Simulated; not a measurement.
## Charge state 0 of F_i (8-fold void) in LiF (Fm-3m)

One charge state (0) of a self-interstitial in LiF (Fm-3m), run in a cell of 54 host atoms with 1 F put in.

Program: an electronic-structure code. Level of theory: plane-wave PAW DFT, PBEsol; relaxation and single points of a defect supercell. Results are calculated unless marked as measured.

**1. The starting structure**

The cell holds 55 atoms: 27 Li and 28 F. Its edges and angles: a = 8.499 Å, b = 8.499 Å, c = 8.499 Å, α = 60.0°, β = 60.0°, γ = 60.0°. It derives from LiF (space group Fm-3m). Nearest the centre at fractional (0.083, 0.750, 0.750): F55 at 0.00 Å, Li17 at 1.73 Å, F54 at 1.73 Å, F16 at 1.73 Å, F12 at 1.73 Å, Li5 at 1.73 Å, Li13 at 1.73 Å, Li35 at 1.73 Å.

Structure file:

```xyz
55
Lattice="0.0000 6.0099 6.0099 6.0099 0.0000 6.0099 6.0099 6.0099 0.0000" Properties=species:S:1:pos:R:3 pbc="T T T"
Li    0.0000    0.0000    0.0000
F     2.0033    2.0033    2.0033
Li    2.0033    2.0033    0.0000
F     4.0066    4.0066    2.0033
Li    4.0066    4.0066    0.0000
F     6.0099    6.0099    2.0033
Li    2.0033    0.0000    2.0033
F     4.0066    2.0033    4.0066
Li    4.0066    2.0033    2.0033
F     6.0099    4.0066    4.0066
Li    6.0099    4.0066    2.0033
F     8.0132    6.0099    4.0066
Li    4.0066    0.0000    4.0066
F     6.0099    2.0033    6.0099
Li    6.0099    2.0033    4.0066
F     8.0132    4.0066    6.0099
Li    8.0132    4.0066    4.0066
F    10.0165    6.0099    6.0099
Li    0.0000    2.0033    2.0033
F     2.0033    4.0066    4.0066
Li    2.0033    4.0066    2.0033
F     4.0066    6.0099    4.0066
Li    4.0066    6.0099    2.0033
F     6.0099    8.0132    4.0066
Li    2.0033    2.0033    4.0066
F     4.0066    4.0066    6.0099
Li    4.0066    4.0066    4.0066
F     6.0099    6.0099    6.0099
Li    6.0099    6.0099    4.0066
F     8.0132    8.0132    6.0099
Li    4.0066    2.0033    6.0099
F     6.0099    4.0066    8.0132
Li    6.0099    4.0066    6.0099
F     8.0132    6.0099    8.0132
Li    8.0132    6.0099    6.0099
F    10.0165    8.0132    8.0132
Li    0.0000    4.0066    4.0066
F     2.0033    6.0099    6.0099
Li    2.0033    6.0099    4.0066
F     4.0066    8.0132    6.0099
Li    4.0066    8.0132    4.0066
F     6.0099   10.0165    6.0099
Li    2.0033    4.0066    6.0099
F     4.0066    6.0099    8.0132
Li    4.0066    6.0099    6.0099
F     6.0099    8.0132    8.0132
Li    6.0099    8.0132    6.0099
F     8.0132   10.0165    8.0132
Li    4.0066    4.0066    8.0132
F     6.0099    6.0099   10.0165
Li    6.0099    6.0099    8.0132
F     8.0132    8.0132   10.0165
Li    8.0132    8.0132    8.0132
F    10.0165   10.0165   10.0165
F     9.0148    5.0082    5.0082
```

The host's dielectric constants go in as inputs: 2.09 for the electrons alone, 9.46 with the ions, from a response run on this crystal (DFPT, PBEsol) at that run's own cell.

The cell's shortest repeat is 8.5 Å.

The total moment is held at 1 μB.

**2. Relaxation, PBEsol**

Random displacements of about 0.05 Å break the site symmetry at the start, so that the relaxation can reach a distorted minimum if there is one. Forces are taken at one point at (¼, ¼, ¼). The electron count is odd, so at least one spin is unpaired; this run locks the moment at 1 μB.

Contents of q0_M1.relax/input.yaml:

```yaml
crystal:
  lattice:
    - [0.0, 2.00329385, 2.00329385]
    - [2.00329385, 0.0, 2.00329385]
    - [2.00329385, 2.00329385, 0.0]
  atoms:
    - { symbol: Li, position: [0.0, 0.0, 0.0] }
    - { symbol: F, position: [0.5, 0.5, 0.5] }
  supercell: [3, 3, 3]
  defects: [{ interstitial: { symbol: F, position: [0.083333, 0.75, 0.75] } }]
basis:
  ecutwfc: 420
  xc_grid: 2
hamiltonian:
  xc: pbesol
  pseudopotentials: { kind: paw, paw: { folder: soft_1 }, xc_functional: pbe }
kpoints:
  mp_grid: { grid: [1, 1, 1], shift: [0.25, 0.25, 0.25] }
magnetization:
  spin_polarized: true
  initial_magnetization: 1
  spin_locking: { lock_magnetization: hard }
scf:
  occupations: { method: fixed }
  max_iter: 80
output:
  forces: true
  charged_corrections: { epsilon: 2.09, static_epsilon: 9.46 }
relax:
  f_tol: 0.02
  max_steps: 80
  random_displacement: { amplitude: 0.05, seed: 910 }
checkpoint:
  write: "../q0_M1.relax.run"
  compress: false
  write_wavefunctions: true
  write_every: 100000
```

Started as:

```bash
> dft run input.yaml --threads 4 --pin off --max-ram 7536MiB --backend cpu --events-out ev --progress --plain --runs-dir out
```

Numbers of over 12 decimals in the logs are rounded to 6 here.

The log of the run:

```text
[... repeated set-up lines and file paths are left out, and long positions are rounded to six places ...]
Engine: dft, x86_64-unknown-linux-gnu
Pseudopotentials: kind: paw
Pseudopotential: Li, paw, valence charge 3, recommended cutoff 420 eV (normal), soft_1/Li.paw
Pseudopotential: F, paw, valence charge 7, recommended cutoff 420 eV (normal), soft_1/F.paw
Functional definition: PBEsol
  exchange = pbesol_x
  correlation = pbesol_c
Crystal: 55 atoms, lattice volume = 434.138 Å³
Basis set: ecut = 420 eV, 8441 PW (Γ), exchange–correlation on 120×120×120 points (8 copies of the dense FFT grid, shifted against one another)
Bands: 194, of which v1, the nominal top of the filled ones, is band 139 counted from 1 (138 counted from 0)
Symmetry: 1 space group operations
k-points: 1
Non-local potential: Li, projectors of the file, l = 0: 3, l = 1: 2, l = 2: 1
Non-local potential: F, projectors of the file, l = 0: 2, l = 1: 2, l = 2: 1
PAW form: soft (Blöchl's): semilocal exchange-correlation on the pseudo side does not see the compensation charge
PAW frozen core: F, regenerated for the run's functional, and the local potential with it (the file was generated under x = pbe(κ = 0.804, μ = 0.219515), c = pbe(β = 0.066725))
PAW one-centre angular grid: Li, 110 points (default); XC on 64 Gauss nodes
PAW one-centre angular grid: F, 110 points (default); XC on 64 Gauss nodes
Initial density: superposition of atomic densities (chi_scale 0.1, normalization cell, long waves kept (reshape's long-wave potential 0.30 eV rms))
Starting moments: Σ|m| = 1 μB on 55 of 55 sites
Initial wavefunctions: pseudopotential atomic-orbital guess
Functional: x = pbesol(κ = 0.804, μ = 0.123457), c = pbesol(β = 0.046)
SCF iter   1: F=—  HF=-27963.868599 eV  |F-HF|=—  |Δ(HF+E_count)|=         —  Δρ=4.13e-2 (↑3.15e-2 ↓4.13e-2)  dr2=1.12e1  dr2_m=1.02e0  M=1.000 μB ∫|m|=1.046 μB  β_m=0.30  ethr=3.10e-3  ⟨swp⟩=5.0  Hψ=1277  notcnv=0  defer=92
preconditioner: auto → Resta (q_TF=auto, 2.531 Å⁻¹)  ε∞=2.8  [insulator: Δε(μ)=0.489 eV  Ē_g=19.648 eV  n_scr=112 (ndim 8)  ℏωp=26.6 eV  f_vac=0.000  ε∞_Penn≈2.8]
spin=Collinear: Resta preconditioning applied to the charge; magnetization (m = ρ↑ − ρ↓) channel mixes plain (no charge-response kernel on spin).
SCF iter   2: F=—  HF=-27964.279665 eV  |F-HF|=—  |Δ(HF+E_count)|=   4.11e-1  Δρ=2.84e-2 (↑2.26e-2 ↓2.84e-2)  dr2=5.11e0  dr2_m=5.55e-1  M=1.000 μB ∫|m|=1.049 μB  β_m=0.58  ethr=3.10e-3  ⟨swp⟩=2.0  Hψ=493  notcnv=0  defer=106
SCF iter   3: F=—  HF=-27965.810695 eV  |F-HF|=—  |Δ(HF+E_count)|=    1.53e0  Δρ=1.73e-2 (↑7.68e-3 ↓1.73e-2)  dr2=1.42e0  dr2_m=1.86e-1  M=1.000 μB ∫|m|=1.061 μB  β_m=0.54  ethr=1.84e-3  ⟨swp⟩=2.0  Hψ=556  notcnv=0  defer=99
SCF iter   4: F=—  HF=-27965.688512 eV  |F-HF|=—  |Δ(HF+E_count)|=   1.22e-1  Δρ=8.95e-3 (↑2.64e-3 ↓8.95e-3)  dr2=2.80e-1  dr2_m=5.98e-2  M=1.000 μB ∫|m|=1.070 μB  β_m=0.46  ethr=5.14e-4  ⟨swp⟩=2.5  Hψ=632  notcnv=0  defer=107
SCF iter   5: F=—  HF=-27965.674827 eV  |F-HF|=—  |Δ(HF+E_count)|=   1.37e-2  Δρ=3.40e-3 (↑1.16e-3 ↓3.40e-3)  dr2=3.23e-2  dr2_m=9.85e-3  M=1.000 μB ∫|m|=1.069 μB  β_m=0.49  ethr=1.01e-4  ⟨swp⟩=2.0  Hψ=520  notcnv=0  defer=107
SCF iter   6: F=—  HF=-27965.681733 eV  |F-HF|=—  |Δ(HF+E_count)|=   6.91e-3  Δρ=1.54e-3 (↑6.88e-4 ↓1.54e-3)  dr2=8.27e-3  dr2_m=2.02e-3  M=1.000 μB ∫|m|=1.069 μB  β_m=0.65  ethr=1.17e-5  ⟨swp⟩=2.0  Hψ=494  notcnv=0  defer=107
SCF iter   7: F=—  HF=-27965.686965 eV  |F-HF|=—  |Δ(HF+E_count)|=   5.23e-3  Δρ=4.80e-4 (↑2.28e-4 ↓4.80e-4)  dr2=9.16e-4  dr2_m=1.53e-4  M=1.000 μB ∫|m|=1.070 μB  β_m=0.60  ethr=2.99e-6  ⟨swp⟩=2.0  Hψ=603  notcnv=0  defer=107
SCF iter   8: F=—  HF=-27965.687123 eV  |F-HF|=—  |Δ(HF+E_count)|=   1.58e-4  Δρ=4.09e-4 (↑6.49e-5 ↓4.09e-4)  dr2=3.18e-4  dr2_m=1.52e-4  M=1.000 μB ∫|m|=1.070 μB  β_m=0.66  ethr=3.31e-7  ⟨swp⟩=2.0  Hψ=518  notcnv=0  defer=107
SCF iter   9: F=—  HF=-27965.687137 eV  |F-HF|=—  |Δ(HF+E_count)|=   1.34e-5  Δρ=2.72e-4 (↑3.42e-5 ↓2.72e-4)  dr2=1.62e-4  dr2_m=6.75e-5  M=1.000 μB ∫|m|=1.070 μB  β_m=0.76  ethr=1.15e-7  ⟨swp⟩=2.0  Hψ=491  notcnv=0  defer=107
SCF iter  10: F=—  HF=-27965.687129 eV  |F-HF|=—  |Δ(HF+E_count)|=   7.72e-6  Δρ=3.18e-5 (↑1.37e-5 ↓3.18e-5)  dr2=3.91e-6  dr2_m=8.25e-7  M=1.000 μB ∫|m|=1.070 μB  β_m=0.66  ethr=3.61e-9  ⟨swp⟩=2.0  Hψ=1081  notcnv=0
SCF iter  11: F=-27965.687128 eV  HF=-27965.687128 eV  |F-HF|=1.79e-8  |Δ(HF+E_count)|=   5.77e-7  Δρ=9.96e-6 (↑3.54e-6 ↓9.96e-6)  dr2=2.01e-7  dr2_m=9.99e-8  M=1.000 μB ∫|m|=1.070 μB  ethr=1.41e-9  ⟨swp⟩=3.0  Hψ=840  notcnv=0
SCF 1 converged in 11 iterations: F = -27965.687128 eV  dr2 = 2.01e-7
  greatest PAW one-centre occupation: 1.000 electrons in one spin orbital (limit 2), on the Li atom at site 4 (counted from 0), in its partial waves of l = 0
relax step   1: F+E_penalty+E_count = -27965.68712832 eV  Δ(F+E_penalty+E_count) = +0.000e0 eV  max|allowed force component| = 5.738e0 eV/Å  Δτ_max = 0.0000 Å  (11 SCF iters, dr2 threshold 1.00e-5 eV, accepted)
[... the SCF cycles and remarks between the steps are left out from here to the last step ...]
relax step   2: F+E_penalty+E_count = -27970.02441428 eV  Δ(F+E_penalty+E_count) = -4.337e0 eV  max|allowed force component| = 2.405e0 eV/Å  Δτ_max = 0.1952 Å  (8 SCF iters, dr2 threshold 1.00e-4 eV, accepted)
relax step   3: F+E_penalty+E_count = -27971.45095999 eV  Δ(F+E_penalty+E_count) = -1.427e0 eV  max|allowed force component| = 1.844e0 eV/Å  Δτ_max = 0.2000 Å  (7 SCF iters, dr2 threshold 1.00e-4 eV, accepted)
relax step   4: F+E_penalty+E_count = -27972.19396817 eV  Δ(F+E_penalty+E_count) = -7.430e-1 eV  max|allowed force component| = 1.084e0 eV/Å  Δτ_max = 0.1948 Å  (7 SCF iters, dr2 threshold 1.00e-4 eV, accepted)
relax step   5: F+E_penalty+E_count = -27972.42717645 eV  Δ(F+E_penalty+E_count) = -2.332e-1 eV  max|allowed force component| = 3.817e-1 eV/Å  Δτ_max = 0.2000 Å  (6 SCF iters, dr2 threshold 1.00e-4 eV, accepted)
relax step   6: F+E_penalty+E_count = -27972.50508233 eV  Δ(F+E_penalty+E_count) = -7.791e-2 eV  max|allowed force component| = 1.212e-1 eV/Å  Δτ_max = 0.2000 Å  (8 SCF iters, dr2 threshold 1.81e-5 eV, accepted)
relax step   7: F+E_penalty+E_count = -27972.57757592 eV  Δ(F+E_penalty+E_count) = -7.249e-2 eV  max|allowed force component| = 2.135e-1 eV/Å  Δτ_max = 0.2000 Å  (9 SCF iters, dr2 threshold 1.48e-6 eV, accepted)
relax step   8: F+E_penalty+E_count = -27972.65741246 eV  Δ(F+E_penalty+E_count) = -7.984e-2 eV  max|allowed force component| = 1.489e-1 eV/Å  Δτ_max = 0.2000 Å  (8 SCF iters, dr2 threshold 4.59e-6 eV, accepted)
relax step   9: F+E_penalty+E_count = -27972.68096684 eV  Δ(F+E_penalty+E_count) = -2.355e-2 eV  max|allowed force component| = 2.304e-2 eV/Å  Δτ_max = 0.1092 Å  (7 SCF iters, dr2 threshold 1.08e-5 eV, accepted)
SCF iter   1: F=—  HF=-27972.679996 eV  |F-HF|=—  |Δ(HF+E_count)|=         —  Δρ=1.08e-3 (↑6.14e-4 ↓1.08e-3)  dr2=1.99e-3  dr2_m=1.85e-3  M=1.000 μB ∫|m|=1.111 μB  β_m=0.30  ethr=6.33e-6  ⟨swp⟩=5.0  Hψ=755  notcnv=0  defer=107
SCF iter   2: F=—  HF=-27972.680713 eV  |F-HF|=—  |Δ(HF+E_count)|=   7.17e-4  Δρ=7.38e-4 (↑4.50e-4 ↓7.38e-4)  dr2=8.48e-4  dr2_m=9.16e-4  M=1.000 μB ∫|m|=1.111 μB  β_m=0.58  ethr=7.19e-7  ⟨swp⟩=2.0  Hψ=489  notcnv=0  defer=107
SCF iter   3: F=—  HF=-27972.681605 eV  |F-HF|=—  |Δ(HF+E_count)|=   8.93e-4  Δρ=3.57e-4 (↑1.49e-4 ↓3.57e-4)  dr2=6.64e-4  dr2_m=9.42e-5  M=1.000 μB ∫|m|=1.111 μB  β_m=0.49  ethr=3.06e-7  ⟨swp⟩=2.5  Hψ=573  notcnv=0  defer=93
SCF iter   4: F=—  HF=-27972.681527 eV  |F-HF|=—  |Δ(HF+E_count)|=   7.87e-5  Δρ=3.47e-5 (↑2.39e-5 ↓3.47e-5)  dr2=7.27e-6  dr2_m=7.00e-7  M=1.000 μB ∫|m|=1.110 μB  β_m=0.61  ethr=2.40e-7  ⟨swp⟩=2.0  Hψ=519  notcnv=0  defer=93
SCF iter   5: F=—  HF=-27972.682128 eV  |F-HF|=—  |Δ(HF+E_count)|=   6.02e-4  Δρ=1.90e-5 (↑1.14e-5 ↓1.90e-5)  dr2=2.33e-6  dr2_m=1.92e-7  M=1.000 μB ∫|m|=1.110 μB  β_m=0.63  ethr=2.62e-9  ⟨swp⟩=2.0  Hψ=518  notcnv=0  defer=93
SCF iter   6: F=—  HF=-27972.682129 eV  |F-HF|=—  |Δ(HF+E_count)|=   4.08e-7  Δρ=9.17e-6 (↑4.87e-6 ↓9.17e-6)  dr2=5.43e-7  dr2_m=3.95e-8  M=1.000 μB ∫|m|=1.111 μB  β_m=0.55  ethr=8.43e-10  ⟨swp⟩=2.0  Hψ=570  notcnv=0  defer=93
iter 7 did not close the SCF: its close was put off for a magnetic moment that had not settled (scf_convergence_deferred on its scf_iter line)
SCF iter   7: F=-27972.682129 eV  HF=-27972.682129 eV  |F-HF|=7.06e-9  |Δ(HF+E_count)|=   2.97e-8  Δρ=2.15e-6 (↑1.95e-6 ↓2.15e-6)  dr2=3.86e-8  dr2_m=2.80e-9  M=1.000 μB ∫|m|=1.110 μB  β_m=0.64  ethr=3.61e-11  ⟨swp⟩=2.0  Hψ=1191  notcnv=0
SCF iter   8: F=-27972.682129 eV  HF=-27972.682129 eV  |F-HF|=8.11e-10  |Δ(HF+E_count)|=   1.56e-8  Δρ=8.60e-7 (↑7.56e-7 ↓8.60e-7)  dr2=6.24e-9  dr2_m=3.85e-10  M=1.000 μB ∫|m|=1.110 μB  ethr=1.39e-11  ⟨swp⟩=1.0  Hψ=967  notcnv=0
SCF 10 converged in 8 iterations: F = -27972.682129 eV  dr2 = 6.24e-9
relax step  10: F+E_penalty+E_count = -27972.68212882 eV  Δ(F+E_penalty+E_count) = -1.162e-3 eV  max|allowed force component| = 5.025e-3 eV/Å  Δτ_max = 0.0150 Å  (8 SCF iters, accepted)
NSCF: frozen V_eff on 1 k-points
the band table was solved once a step of the walk had ended and its energy, with any forces and stress, was formed, with the checks that follow a solve (1834 applications of the Hamiltonian). They found nothing against the state; [...]
SCF converged after 8 iterations
Stability checked in part: among states of this total moment the steps that led to this state did not find it unstable. No probe was made; neither looks for a lower state of another moment (fixed_total_moment; see scf.lower_state_search)
Magnetization: 1.0000 μB (139.0000 up, 138.0000 down)
Absolute magnetization: 1.1121 μB (∫|ρ↑−ρ↓|, with the PAW one-centre terms)
Spin contamination: 0.0019 ħ² per cell (⟨S²⟩ above its minimum at these occupations)
Per-site moments (μB) at R_I (Å): [(-4.4680198005211405e-6, 0.803677), (-0.000193345, 0.804048), (-1.6621924246619797e-6, 0.804048), [... 52 left out ...]
Free energy (F): -27972.682129 eV
Harris-Foulkes:  -27972.682129 eV  (|F-HF|=8.11e-10)
Internal energy: -27972.682129 eV  (E = F + TS)
E sigma→0 (E₀):  -27972.682129 eV
Fermi energy:    2.469286 (↑ 2.469286, ↓ 1.426153) eV
--- Per-component energies (eV) ---
  E_band       = -3139.962931
  E_kinetic    = 6028.657384
  E_local      = -17936.472811  (includes V_loc(G=0)·N_el)
  E_nonlocal   = 1931.433586
  E_hartree    = 6208.769370
  E_xc         = -2395.089287
  E_vxc        = -3094.219855  (∫ρ·V_xc dr)
  E_paw        = -6163.591901  (= ΣΔE_a)
  E_vpaw       = -2486.926756  (= ΣTr[D̂ρ^β])
  E_aug_tail   = 0.027112  (compensation charges beyond the density's cutoff)
  E_ewald      = -15647.603977
  E_core_change = 1.188395  (= ΣΔE_core)
  E_smearing   = -0.000000  (= −TS)
  E_closure    = -0.000000  (closes the sum)
  Σ components = -27972.682129   (vs F -27972.682129, Δ=0.00e0)
--- Forces (eV/Å), atoms counted from 1 ---
  atom   1  Li    -0.00018353     0.00096601    -0.00014128
  atom   2  F     -0.00049774    -0.00053338     0.00088863
  [... 2 atoms left out ...]
  atom   5  Li    -0.00064935     0.00141783     0.00234633
  [... 6 atoms left out ...]
  atom  12  F      0.00068686    -0.00122405     0.00096504
  atom  13  Li     0.00248718     0.00324261     0.00242509
  [... 2 atoms left out ...]
  atom  16  F      0.00167542     0.00047790    -0.00110837
  atom  17  Li    -0.00244191    -0.00319643     0.00132504
  atom  18  F     -0.00011241    -0.00250406    -0.00145547
  [... 16 atoms left out ...]
  atom  35  Li     0.00141202     0.00032648     0.00247859
  [... 12 atoms left out ...]
  atom  48  F     -0.00043076    -0.00036253     0.00040090
  [... 5 atoms left out ...]
  atom  54  F     -0.00033821     0.00129757     0.00150789
  atom  55  F      0.00502439    -0.00391049    -0.00108957
  max |Σ_I F_I| component: 3.13e-5 eV/Å
--- Band table (eV) ---
  k-point 0 ↑: bands = ["-39.1480", "-39.1457", "-39.1397", "-39.0653", [... 186 left out ...] "19.1596", "19.2986", "19.3171", "19.5018"]
  k-point 0 ↓: bands = ["-39.1494", "-39.1472", "-39.1397", "-39.0653", [... 186 left out ...] "19.1602", "19.3075", "19.3253", "19.5057"]
--- Relaxed structure (10 steps of the walk, 10 accepted, 0 SCFs on fresh bases) ---
  F+E_penalty+E_count = -27972.68212882 eV   max|allowed force component| = 5.025e-3 eV/Å
  atoms:
    - { symbol: Li, position: [0.010198, -0.000261, -0.002707] }
    - { symbol: F, position: [0.170622, 0.163453, 0.169561] }
    [... 2 atoms left out ...]
    - { symbol: Li, position: [-0.005985, -0.013096, 0.676289] }
    [... 6 atoms left out ...]
    - { symbol: F, position: [0.189823, 0.479175, 0.832496] }
    - { symbol: Li, position: [0.016735, 0.652482, 0.023293] }
    [... 2 atoms left out ...]
    - { symbol: F, position: [0.175003, 0.828614, 0.493024] }
    - { symbol: Li, position: [0.016465, 0.652141, 0.641761] }
    - { symbol: F, position: [0.175121, 0.828532, 0.837472] }
    [... 16 atoms left out ...]
    - { symbol: Li, position: [0.336223, 0.661274, 0.668191] }
    [... 12 atoms left out ...]
    - { symbol: F, position: [0.840495, 0.493992, 0.827509] }
    [... 5 atoms left out ...]
    - { symbol: F, position: [0.707232, 0.961505, 0.832623] }
    - { symbol: F, position: [-0.066475, 0.735729, 0.832343] }
```

It took 71 s on 4 threads of AMD EPYC 7R13 (Zen 3), shared host; peak memory 1.3 GiB.

Relaxation path:

```
step  energy less that of the first step (eV)  largest force component (eV/Å)
   1                                   0.0000                          5.7384
   2                                  -4.3373                          2.4048
   3                                  -5.7638                          1.8440
   4                                  -6.5068                          1.0844
   5                                  -6.7400                          0.3817
   6                                  -6.8180                          0.1212
   7                                  -6.8904                          0.2135
   8                                  -6.9703                          0.1489
   9                                  -6.9938                          0.0230
  10                                  -6.9950                          0.0050
```

The atoms that moved most (Å, from the sites as typed, ahead of the random displacement, the mean shift of all atoms taken out):

```
atom      dx      dy      dz  length
 F55   0.408  -0.408  -0.982   1.139
 F54   0.765  -0.765   0.016   1.082
 F24   0.221  -0.221   0.018   0.314
Li37   0.223   0.196   0.023   0.298
Li41  -0.196  -0.223   0.017   0.297
Li17  -0.238  -0.054   0.016   0.244
Li13   0.054   0.238   0.019   0.244
 F12  -0.131   0.131   0.018   0.186
```

The largest force component ends at 0.0050 eV/Å, within the tolerance of 0.02 eV/Å. The energy fell by 7.00 eV, counted from the randomly displaced start.

Neighbours of F55 at the end:

```
atom  distance (Å)
Li17         1.770
Li13         1.770
 F54         1.921
 Li5         2.041
Li49         2.042
 F12         2.179
 F16         2.565
 F18         2.566
 F44         2.566
 F48         2.567
```

(Part 1 of 3 ends here.)

[Logs are printed without paths, hosts, clocks, repeated set-up lines and the standing remarks that a program may print on its own settings, such as how far it seeks lower states.]

[Hosts, paths, dates, database ids (printed as entryN), source tags and the programs' standing remarks are cut or masked in the printed files.]

[A defect's name tells the site on which it was built; relaxed atoms can leave that site.]

[For some hosts the program warned that the k-mesh of the response run may be too coarse for force constants and the static dielectric constant; such warnings are not shown here.]
